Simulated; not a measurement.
# BAs (F-43m): from the cell to its phonons

Wanted: phonon frequencies of BAs (F-43m) and what follows from them.

Method: DFT PBE, scalar-relativistic, plane waves, PAW.

The experiments to compare with:

“Thermal expansion coefficients of high thermal conducting BAs and BP materials” (2019, arxiv:1906.04101) reports for BAs, zinc blende, by single-crystal XRD (Mo K-alpha) (CVT-grown single crystal, 100 K): lattice constant a (cubic a at 100 K) 4.7741 ± 0.0015 Å.

For BAs, zinc blende (single crystal grown by chemical vapor transport, 300 K), “Basic Physical Properties of Cubic Boron Arsenide” (2019, arxiv:1911.11281) gives, by UV-visible absorption: band gap (indirect optical gap from absorption edge) 1.82 eV [room-temperature optical absorption edge, not a zero-temperature fundamental gap].

This is a report of a sequence of runs, with most program output left out.

## Step 1: The starting structure

Symmetry: F-43m, No. 216, cubic system. Conventional cell: a = 4.777 Å, b = 4.777 Å, c = 4.777 Å, α = 90.00°, β = 90.00°, γ = 90.00°. Nearest to B lie 4 As at 2.07 Å. Nearest to As lie 4 B at 2.07 Å. Farther neighbours are not listed.

## Step 2: Bringing the structure to rest

The cell and atoms are relaxed, since residual forces and stress would shift the frequencies.

The input, input.yaml:

```yaml
crystal:
  lattice:
    - [0.0, 2.3885, 2.3885]
    - [2.3885, 0.0, 2.3885]
    - [2.3885, 2.3885, 0.0]
  atoms:
    - { symbol: B, position: [0.0, 0.0, 0.0] }
    - { symbol: As, position: [0.25, 0.25, 0.25] }
kpoints:
  mp_grid: { grid: [10, 10, 10] }
hamiltonian:
  xc: pbe
scf:
  occupations: { method: gaussian, width: 0.02 }
output:
  forces: true
  stress: true
  eigenvalues: true
relax:
  adjacent_minimum: "off"
  f_tol: 0.005
  max_steps: 80
  cell: { stress_tol: 0.05 }
```

Started as:

```
$ dft run input.yaml --threads 4 --pin off --max-ram 7168MiB --backend cpu --events-out ev --progress --plain --runs-dir out
```

It took 2.1 s on 4 threads of AMD EPYC 7R43, shared host; peak memory 0.38 GiB; 6.8 s of CPU time.

Relaxation path:

```csv
step,energy less that of the first step (eV),largest force component (eV/Å),pressure (GPa),volume (Å³)
1,0.0000,0.0000,2.77,27.25
2,-0.0041,0.0000,0.75,27.65
3,-0.0044,0.0000,0.02,27.80
4*,-0.0047,0.0000,0.04,27.80
```

Relaxation steps marked * repeat the geometry before them on a plane-wave basis chosen anew for their cell, so energy and pressure can jump there.

Forces are held to the 24 operations that the run works with; a distortion that breaks them can't arise in this run.

```csv
"conventional cell, symmetrised",before,after,change
a (Å),4.777,4.809,+0.7 %
b (Å),4.777,4.809,+0.7 %
c (Å),4.777,4.809,+0.7 %
volume (Å³/atom),13.63,13.90,+2.0 %
```

The relaxed structure:

```xyz
2
Lattice="0.0000 2.4044 2.4044 2.4044 0.0000 2.4044 2.4044 2.4044 0.0000" Properties=species:S:1:pos:R:3 pbc="T T T"
B     0.0000    0.0000    0.0000
As    1.2022    1.2022    1.2022
```

This step gave:

| Property | Result |
| --- | --- |
| pressure | 0.03836 GPa |
| gap on the k-mesh | 1.204 eV |
| volume per atom | 13.90 Å³ |
| direct gap on mesh | 3.256 eV |

In this step the volume went from 13.63 to 13.90 Å³/atom.

## Step 3: Tight relaxation

Phonons need a cell at rest on their own settings, so the relaxation is repeated with tight tolerances on forces and stress on the k mesh and occupations of the first response run.

The input, input.yaml:

```yaml
crystal:
  lattice:
    - [0.0, 2.404411166, 2.404411166]
    - [2.404411166, 0.0, 2.404411166]
    - [2.404411166, 2.404411166, 0.0]
  atoms:
    - { symbol: B, position: [0.0, 0.0, 0.0] }
    - { symbol: As, position: [0.25, 0.25, 0.25] }
kpoints:
  mp_grid: { grid: [12, 12, 12] }
hamiltonian:
  xc: pbe
scf:
  occupations: { method: fixed }
output:
  forces: true
  stress: true
  eigenvalues: true
relax:
  adjacent_minimum: "off"
  f_tol: 0.001
  max_steps: 60
  cell: { stress_tol: 0.01 }
```

Elapsed: 3.5 s, on 4 threads; peak memory 0.4 GiB.

Little changed from the start: no atom moved by 0.005 Å and no cell edge by 0.1 %.

Numbers from this step:

```yaml
pressure: -5.20e-6 GPa
gap_on_the_k_mesh: 1.213 eV
```

The forces vanish by symmetry and the pressure is 0.000 GPa, within the tolerances set. The cell now holds 13.90 Å³/atom.

## Step 4: Modes at Γ

The zone centre comes first: it holds the modes that light can see, as far as symmetry allows. No field response is asked.

input.yaml, the sections that differ from step 3:

```yaml
crystal:
  lattice:
    - [0.0, 2.4046502024, 2.4046502024]
    - [2.4046502024, 0.0, 2.4046502024]
    - [2.4046502024, 2.4046502024, 0.0]
  atoms:
    - { symbol: B, position: [0.0, 0.0, 0.0] }
    - { symbol: As, position: [0.25, 0.25, 0.25] }
output:
  eigenvalues: true
phonons:
  method: dfpt
# kpoints, hamiltonian, scf: as in step 3
# relax: removed
```

Elapsed: 6.2 s, on 4 threads; peak memory 0.52 GiB; 22 s of CPU time.

Numbers from this step:

- sum-rule residual before enforcement: 8.25e-5 eV/Å²
- point group: -43m
- highest optical mode at the zone centre (no LO-TO term): 677.3 cm⁻¹
- lowest optical zone-centre mode: 677.3 cm⁻¹

Without the LO-TO term. Patterns of degenerate modes are one choice out of their space. The modes at Γ (shares of kinetic energy by element, %):

```csv
mode,frequency (cm⁻¹),symmetry,B %,As %
1,0.0,acoustic,13,87
2,0.0,acoustic,13,87
3,0.0,acoustic,13,87
4,677.3,T2,87,13
5,677.3,T2,87,13
6,677.3,T2,87,13
```

Displacements in mode 4 (677.3 cm⁻¹), the largest set to 1:
```
B1   0.00  0.00  1.00
As2  0.00  0.00 -0.14
```

Before it was imposed, the acoustic sum rule was missed by 8.2e-5 eV/Å². Small misses are needed for a sound result but don't prove that mesh and cutoff are converged. The lowest optical mode is real, 677 cm⁻¹.

## Step 5: Response at finite wavevector

Stability and thermal properties need the whole zone. Linear response on a 4×4×4 q mesh gives force constants as far as a supercell of that size would.

Changes to input.yaml since step 4:

```diff
@@ -18 +18,8 @@
   method: dfpt
+  qmesh: [4, 4, 4]
+  temperatures: { t_max: 1000, t_step: 50 }
+  qpath:
+    path:
+      - [[0.0, 0.0, 0.0], [-0.5, -0.5, 0.0], [-0.375, -0.375, 0.25]]
+      - [[-0.375, 0.0, 0.375], [0.0, 0.0, 0.0], [0.0, 0.0, 0.5], [-0.5, -0.25, 0.25], [-0.5, -0.5, 0.0]]
+    npoints: 10
```

The job ended after 2.2 min (4 threads; peak memory 1.8 GiB; 8.3 min of CPU time).

This step gave:

```yaml
sum_rule_residual_before_enforcement: 8.02e-5 eV/Å²
lowest_frequency_on_the_path: 0 cm⁻¹
highest_frequency_on_the_path_or_at_a_solved_wavevector: 712.6 cm⁻¹
mean_frequency: 426.1 cm⁻¹
debye_temperature_second_moment: 896 K
logarithmic_mean_frequency: 356.1 cm⁻¹
lowest_mode_on_the_q_mesh_acoustic_modes_at_gamma_apart: 110.8 cm⁻¹
zero_point_energy_per_atom: 79.25 meV
heat_capacity_at_300_k: 17.37 J/(mol atoms K)
vibrational_entropy_at_300_k: 16.17 J/(mol atoms K)
edges_of_the_widest_gap_between_branches_on_path_and_mesh: 312.1, 599.7 cm⁻¹
```

Frequencies (cm⁻¹) solved at each irreducible wavevector; negative means imaginary. Frequencies by wavevector, by row:

```csv
q in reciprocal lattice units,star,mode 1,mode 2,mode 3,mode 4,mode 5,mode 6
0 0 0,1,0,0,0,677.3,677.3,677.3
0 0 0.25,8,110.8,110.8,215.4,658.4,658.4,681.9
0 0 -0.5,4,138.7,138.7,302.9,650.2,650.2,683.9
0 0.25 0.25,6,148.4,148.4,223.8,634.9,634.9,695.4
0 0.25 -0.5,24,174.6,220.1,275.9,614.7,623.5,688.8
0 0.25 -0.25,12,160.9,215.6,251.3,623.7,634,679.2
0 -0.5 -0.5,3,191.3,191.3,312.1,610.2,610.2,712.6
0.25 -0.5 -0.25,6,220.2,252.4,258.6,603,609.8,682.9
```

Interpolated from a 4×4×4 q mesh, with the LO-TO term (at Γ the limit along the path; where Γ stands inside the path, tables give the limit on arrival). Phonon branches along the path, in cm⁻¹:

```csv
point,branch 1,branch 2,branch 3,branch 4,branch 5,branch 6
Γ,0,0,0,677,677,680
halfway,148,148,224,635,635,695
X,191,191,312,610,610,713
halfway,192,209,304,607,612,706
U,190,240,281,600,616,694
jump to K,190,240,281,600,616,694
halfway,132,174,222,647,648,676
Γ,0,0,0,677,677,680
halfway,111,111,215,658,658,682
L,139,139,303,650,650,684
halfway,176,210,282,616,631,682
W,220,252,259,603,610,683
halfway,206,212,296,606,610,699
X,191,191,312,610,610,713
```

Tetrahedra on a 24×24×24 mesh, mean over bins of 10 cm-1. Interpolated from a 4×4×4 q mesh. Phonon density of states against wavenumber; read off at these points:

wavenumber (cm⁻¹), phonon density of states (1/cm⁻¹/cell) and a bar:
```
        5     0.0000 
       25     0.0001 
       45     0.0005 
       65     0.0010 
       85     0.0019 #
      105     0.0034 #
      125     0.0065 ###
      135     0.0104 #####
      155     0.0166 #######
      175     0.0200 #########
      195     0.0249 ###########
      215     0.0151 #######
      235     0.0126 #####
      255     0.0082 ####
      275     0.0235 ##########
      295     0.0085 ####
      315     0.0001 
      335     0.0000 
      355     0.0000 
      365     0.0000 
      385     0.0000 
      405     0.0000 
      425     0.0000 
      445     0.0000 
      465     0.0000 
      485     0.0000 
      505     0.0000 
      525     0.0000 
      545     0.0000 
      565     0.0000 
      585     0.0000 
      595     0.0006 
      615     0.0439 ###################
      635     0.0329 ##############
      655     0.0161 #######
      675     0.0104 #####
      685     0.0694 ##############################
      695     0.0158 #######
      715     0.0004
```

The partial phonon density of states has structure finer than the step of the table below, so its rows give means over 20 cm⁻¹, whole bins alone (the curve runs from -10 to 744 cm⁻¹). Peaks (cm⁻¹: height): As 189.1: 0.0236, 274.4: 0.0212; B 615.7: 0.0382, 682.1: 0.0499.

Phonopy on the run's constants, 21x21x21 mesh, Gaussian sigma 5.4 cm-1. Interpolated from a 4×4×4 q mesh. The partial phonon density of states by wavenumber; means over each step; values in 1/cm⁻¹/cell:

```csv
wavenumber (cm⁻¹),As,B
0,1.4e-5,0
20,8.7e-5,1.2e-5
40,3.5e-4,4.9e-5
60,7.4e-4,1.0e-4
80,0.00152,2.0e-4
100,0.00271,3.4e-4
120,0.00522,6.2e-4
140,0.0116,0.00126
160,0.0157,0.00153
180,0.0202,0.00168
200,0.0196,0.00136
220,0.0135,7.6e-4
240,0.0113,5.2e-4
260,0.0145,3.9e-4
280,0.0175,2.8e-4
300,0.00601,4.6e-5
320,3.7e-4,5.7e-7
340,0,0
360,0,0
380,0,0
400,0,0
420,0,0
440,0,0
460,0,0
480,0,0
500,0,0
520,0,0
540,0,0
560,0,0
580,2.0e-6,1.8e-4
600,5.8e-4,0.0163
620,0.00229,0.0354
640,0.00259,0.0282
660,0.00140,0.0126
680,0.00180,0.0337
700,4.8e-4,0.0137
720,7.5e-6,7.6e-4
```

Second derivatives of the energy by pair, one row for each kind of neighbour of each atom listed. Each entry sums the pair over the periodic images of the supercell that the q mesh stands for, and in a polar crystal it holds the long-range dipole part too. Force constants by pair, by row:

```csv
atom,neighbour,distance (Å),third of the trace (eV/Å²),along the pair's line (eV/Å²)
B1,itself,0,15.79,–
B1,As,2.082,-3.918,-7.807
B1,B,3.401,0.0264,-0.4592
B1,As,3.988,0.0477,0.0831
B1,B,4.809,-0.0275,-0.0162
B1,As,5.241,-0.1026,-0.02
B1,B,5.89,-0.008,-0.0124
B1,As,6.247,0.0127,0.0061
B1,As,6.247,0.0153,0.0151
As2,itself,0,18.8,–
As2,B,2.082,-3.918,-7.807
As2,As,3.401,-0.2031,-1.258
As2,B,3.988,0.0477,0.0831
As2,As,4.809,-0.0245,-0.0418
As2,B,5.241,-0.1026,-0.02
As2,As,5.89,-0.0206,-0.0215
As2,B,6.247,0.0127,0.0061
As2,B,6.247,0.0153,0.0151
```

Harmonic thermodynamic functions per atom, from the density of states. Interpolated from a 4×4×4 q mesh. Thermodynamic functions, by row:

```csv
T (K),F_vib (meV/atom),S (J/mol-atom/K),C_V (J/mol-atom/K)
0,79.25,0,0
50,79.18,0.567,1.803
100,78.23,3.339,6.57
200,71.31,10,13
300,57.68,16.17,17.37
400,38.07,21.55,19.97
500,13.26,26.19,21.5
600,-16.01,30.2,22.44
700,-49.17,33.71,23.05
800,-85.74,36.82,23.47
900,-125.4,39.6,23.77
1000,-167.7,42.12,23.98
```

Harmonic mean-square displacement, third of the trace. Interpolated from a 4×4×4 q mesh. Mean square displacements, by row:

```csv
T (K),B1 U_eq (Å²),As2 U_eq (Å²)
0,0.00286,0.00115
100,0.00309,0.00144
300,0.0044,0.00311
600,0.00722,0.00597
```

Symmetry leaves 8 wavevectors to solve. The lowest mode among them, the acoustic zeros apart, lies at q = (0, 0, 0.25) and is real, 111 cm⁻¹.

## Step 6: Outcome

```json
{"space group after relaxation (within 0.01 Å)": "F-43m", "volume per atom": "13.9 Å³", "gap on the k-mesh": "1.21 eV", "highest optical mode at the zone centre (no LO-TO term)": "677 cm⁻¹", "lowest optical zone-centre mode": "677 cm⁻¹", "lowest mode on the q mesh (acoustic modes at Γ apart)": "111 cm⁻¹", "highest frequency on the path or at a solved wavevector": "713 cm⁻¹", "zero-point energy per atom": "79.2 meV", "heat capacity at 300 K": "17.4 J/(mol atoms K)", "vibrational entropy at 300 K": "16.2 J/(mol atoms K)", "Debye temperature (second moment)": "896 K", "imaginary modes on the 4×4×4 q mesh": "none"}
```

The structure is a minimum as far as tested: no mode is imaginary at the 8 irreducible wavevectors of the 4×4×4 mesh, and the softest away from the acoustic zeros lies at 111 cm⁻¹. Without the field, the optical modes at Γ form one degenerate level at 677 cm⁻¹. The highest mode in this list at Γ, 677.3 cm⁻¹, is mostly motion of B (87 % of the kinetic energy). On the path and the mesh, the widest gap between branches runs from 312 to 600 cm⁻¹. The program warns that the interpolation holds no quadrupole term, so branches close to Γ can be off in this crystal. These are harmonic frequencies at zero temperature: anharmonic shifts, linewidths and thermal expansion are left out.

Calculation against experiment:

| quantity | measured | PBE, PAW |
| --- | --- | --- |
| lattice constant a (Å) | 4.7741 | 4.809 (+0.7 %) |
| band gap (least gap) (eV) | 1.82 | 1.21 (-0.61 eV) |

Measured values from arxiv:1906.04101 (2019) and arxiv:1911.11281 (2019).

How well it matches: The lattice constant a is off by +0.7 %: fair agreement. The band gap is off by -0.61 eV: a clear miss. Local and semilocal functionals usually give gaps below the measured ones. An optical gap can lie under the band gap by the exciton's binding. Zero-point and thermal motion shift the measured gap. The grades are ours: good and fair within 0.7 and 1.5 % for the lattice constant a. Zero-point motion and thermal expansion (measured at up to 100 K) are not in the computed lattice constants. As a rule both would widen the computed cell, so the excess over experiment is if anything larger than shown.

[Logs are printed without paths, hosts, clocks, repeated set-up lines and the standing remarks that a program may print on its own settings, such as how far it seeks lower states.]

[Hosts, paths, dates, database ids (printed as entryN), source tags and the programs' standing remarks are cut or masked in the printed files.]
